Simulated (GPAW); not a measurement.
# Cost against accuracy in the optics of SnSe2, part 2 of 2

Aim: to see which settings the spectrum of SnSe2 depends on, and what each costs.

GPAW 26.7.0; DFT, RPBE, plane-wave PAW (GPAW data sets), scalar-relativistic, RPA, optical limit.

So far, electronic dielectric constant ε∞, mean over x, y and z (by symmetry where fewer were run): step 3 (dielectric function, RPA) 9.00.

## Step 6: Local-field cutoff, 15 eV (continued)

The runs together. Im ε against photon energy; read off at these points:

| photon energy (eV) | base run | local-field cutoff, 15 eV |
| --- | --- | --- |
| 0.000 | 0 | 0 |
| 0.250 | 0.0487 | 0.0509 |
| 0.500 | 0.110 | 0.115 |
| 0.750 | 0.211 | 0.219 |
| 1.000 | 0.466 | 0.482 |
| 1.250 | 1.59 | 1.63 |
| 1.500 | 3.25 | 3.38 |
| 1.750 | 8.34 | 8.60 |
| 2.000 | 6.37 | 6.62 |
| 2.132 | 7.22 | 7.48 |
| 2.250 | 6.65 | 6.88 |
| 2.500 | 5.15 | 5.34 |
| 2.750 | 3.02 | 3.16 |
| 3.000 | 2.21 | 2.40 |
| 3.250 | 1.54 | 1.72 |
| 3.500 | 1.38 | 1.54 |
| 3.750 | 1.18 | 1.29 |
| 4.000 | 1.26 | 1.37 |
| 4.250 | 2.40 | 2.59 |
| 4.500 | 2.11 | 2.28 |
| 4.750 | 2.68 | 2.99 |
| 5.000 | 4.76 | 5.37 |
| 5.250 | 5.38 | 6.25 |
| 5.466 | 6.55 | 7.48 |
| 5.500 | 6.48 | 7.36 |
| 5.750 | 5.23 | 6.63 |
| 6.000 | 5.07 | 6.58 |
| 6.250 | 4.99 | 7.30 |
| 6.500 | 4.14 | 5.56 |
| 6.750 | 4.08 | 5.92 |
| 7.000 | 4.12 | 5.20 |
| 7.250 | 3.99 | 4.56 |
| 7.500 | 4.21 | 4.73 |
| 7.750 | 3.18 | 3.37 |
| 8.000 | 3.03 | 3.72 |
| 8.250 | 3.02 | 3.99 |
| 8.500 | 3.12 | 4.83 |
| 8.750 | 4.01 | 6.62 |
| 9.000 | 5.17 | 7.55 |
| 9.218 | 5.56 | 8.13 |
| 9.250 | 5.65 | 8.13 |
| 9.500 | 5.89 | 7.93 |
| 9.617 | 6.11 | 7.71 |
| 9.750 | 5.69 | 6.73 |
| 10.000 | 5.04 | 6.44 |
| 10.250 | 5.07 | 5.33 |
| 10.500 | 4.30 | 4.36 |
| 10.750 | 4.45 | 4.39 |
| 11.000 | 3.87 | 3.54 |
| 11.250 | 3.88 | 3.30 |
| 11.500 | 3.75 | 2.93 |

ε∞ along z goes from 7.52 to 8.12, at about the same cost with the bands' step included (this step alone took 25 s, against 32 s). The two runs hold different numbers of directions, so their times don't compare closely.

## Step 7: Tetrahedron sum

Another way to do the sum over the zone.

Contents of df.py:

```python
from gpaw.response.df import DielectricFunction

df = DielectricFunction('full.gpw', frequencies={'type': 'nonlinear', 'domega0': 0.03, 'omega2': 8},
                        ecut=80,
                        eta=0.1,
                        nbands=26,
                        integrationmode='tetrahedron integration',
                        txt='df.txt')
for direction in ['x']:
    df.get_dielectric_function(xc='RPA', direction=direction, filename=f'df_{direction}.csv')
```

The run is started by

```sh
OMP_NUM_THREADS=1 python df.py
```

Numbers of over 12 decimals in the logs are rounded to 6 here.

Log:

```text
Using integrator: TetrahedronIntegrator
NonLinearFrequencyDescriptor(from 0.000 to 39.119 eV, 432 points)
Nonperiodic BCs:  [False False False]
Using integrator: TetrahedronIntegrator
NonLinearFrequencyDescriptor(from 0.000 to 39.119 eV, 432 points)
Nonperiodic BCs:  [False False False]

Calculating chi0 body with:
    Ground state adapter containing:
    Number of spins: 1
    Number of kpoints: 864
    Number of irreducible kpoints: 242
    Number of completely occupied states: 13
    Number of partially occupied states: 13

    Linear response parametrization:
[...]
242 groups of equivalent kpoints. 71.990741% reduction.

Calculating chi0 optical extensions with:
    Ground state adapter containing:
    Number of spins: 1
    Number of kpoints: 864
    Number of irreducible kpoints: 242
    Number of completely occupied states: 13
    Number of partially occupied states: 13

    Linear response parametrization:
    Number of frequency points: 432
    Planewave cutoff: 80.0
    Number of bands: 26
    Number of planewaves: 135
    Broadening (eta): 0.1
Integrating chi0 head and wings.

Symmetries of q_c:
    Direct symmetries (Uq -> q): 4
    Indirect symmetries (TUq -> q): 0
In total 4 allowed symmetries.

242 groups of equivalent kpoints. 71.990741% reduction.
```

The job ended after 45 s (1 thread of Arm Neoverse V2, shared host; peak memory 0.62 GiB).

Numbers from this step:

```
electronic dielectric constant ε∞ along x : 8.423
```

The tetrahedron sum gives smoother curves; where it departs from the point sum, at least one of the two isn't converged on this mesh.

The Im ε has structure finer than the step of the table below, so its rows give means over 0.25 eV, whole bins alone (the curve runs from 0 to 11.7 eV). Peaks (eV: height): base run 3.636: 12.7, 4.290: 15.5, 5.029: 14.4; tetrahedron sum 5.125: 11.3.

The runs together. Table of Im ε by photon energy; means over each step:

| photon energy (eV) | base run | tetrahedron sum |
| --- | --- | --- |
| 0.25 | 0.0390 | 0.0274 |
| 0.50 | 0.0841 | 0.0581 |
| 0.75 | 0.146 | 0.0968 |
| 1.00 | 0.258 | 0.155 |
| 1.25 | 0.637 | 0.278 |
| 1.50 | 1.81 | 0.733 |
| 1.75 | 2.92 | 1.58 |
| 2.00 | 4.45 | 2.70 |
| 2.25 | 4.57 | 4.22 |
| 2.50 | 5.28 | 5.39 |
| 2.75 | 4.84 | 5.02 |
| 3.00 | 5.58 | 4.58 |
| 3.25 | 7.98 | 5.04 |
| 3.50 | 10.9 | 6.39 |
| 3.75 | 11.7 | 8.47 |
| 4.00 | 10.6 | 10.3 |
| 4.25 | 14.3 | 10.7 |
| 4.50 | 12.1 | 10.8 |
| 4.75 | 11.2 | 11.0 |
| 5.00 | 13.7 | 11.2 |
| 5.25 | 12.4 | 11.1 |
| 5.50 | 9.55 | 9.12 |
| 5.75 | 8.32 | 8.06 |
| 6.00 | 8.74 | 8.92 |
| 6.25 | 7.88 | 8.30 |
| 6.50 | 6.80 | 7.18 |
| 6.75 | 6.47 | 6.78 |
| 7.00 | 5.46 | 5.82 |
| 7.25 | 4.39 | 4.71 |
| 7.50 | 3.66 | 3.70 |
| 7.75 | 2.78 | 3.03 |
| 8.00 | 2.75 | 2.87 |
| 8.25 | 2.93 | 2.87 |
| 8.50 | 3.61 | 3.26 |
| 8.75 | 3.46 | 3.26 |
| 9.00 | 3.14 | 2.94 |
| 9.25 | 3.31 | 2.85 |
| 9.50 | 2.73 | 2.55 |
| 9.75 | 2.26 | 2.27 |
| 10.00 | 2.23 | 2.12 |
| 10.25 | 2.09 | 1.94 |
| 10.50 | 1.80 | 1.82 |
| 10.75 | 1.74 | 1.73 |
| 11.00 | 1.55 | 1.61 |
| 11.25 | 1.61 | 1.51 |
| 11.50 | 1.50 | 1.44 |

ε∞ along x goes from 9.74 to 8.42, at about the same cost with the bands' step included (this step alone took 45 s, against 32 s). The two runs hold different numbers of directions, so their times don't compare closely.

## Step 8: The ladder

Missteps, static runs and runs along another axis are left out of this table.

Times include the step that made the bands; memory is that of the last step alone.

Times are for 1 thread of Arm Neoverse V2, shared host. Results by setting:

| no. | run | electronic dielectric constant ε∞ along x | time | memory (GiB) |
| --- | --- | --- | --- | --- |
| 1 | dielectric function, RPA | 9.743 | 3.1 min | 0.61 |
| 2 | fewer bands | 9.257 | 2.9 min | 0.57 |
| 3 | tetrahedron sum | 8.423 | 3.3 min | 0.62 |

## Step 9: What came out

| Quantity | Value |
| --- | --- |
| electronic dielectric constant ε∞, mean over x, y and z (by symmetry where fewer were run) (RPA) | 9.00 |

ε∞, missteps apart, moves most in “tetrahedron sum, E ∥ x” (-14 %), “local-field cutoff, 15 eV, E ∥ z” (+8 %) and “fewer bands, E ∥ x” (-5 %). On the mesh the gap is 0.81 eV and the least direct gap 1.24 eV, so on this mesh the band edges lie at different points. Across the runs of step 8 the electronic dielectric constant ε∞ along x runs from 8.42 (tetrahedron sum) to 9.74 (dielectric function, RPA). Excitons and phonon-assisted transitions are missing; RPBE gaps are as a rule too small, which pulls the onset down and ε∞ up. Spin-orbit coupling is left out although heavy atoms are present. The curves end at 12 eV, about where the summed bands run out. In the base run the sum runs over mesh points 0.17 Å⁻¹ apart with no interpolation, so peaks are partly noise of the mesh; over so small a direct gap single mesh points weigh heavily, so ε∞, n and their changes from run to run can be far off.

[Machine, clock and banner lines and Python warnings are left out of the logs.]

[Logs are printed without paths, hosts, clocks, repeated set-up lines and the standing remarks that a program may print on its own settings, such as how far it seeks lower states.]

[Hosts, paths, dates, database ids (printed as entryN), source tags and the programs' standing remarks are cut or masked in the printed files.]
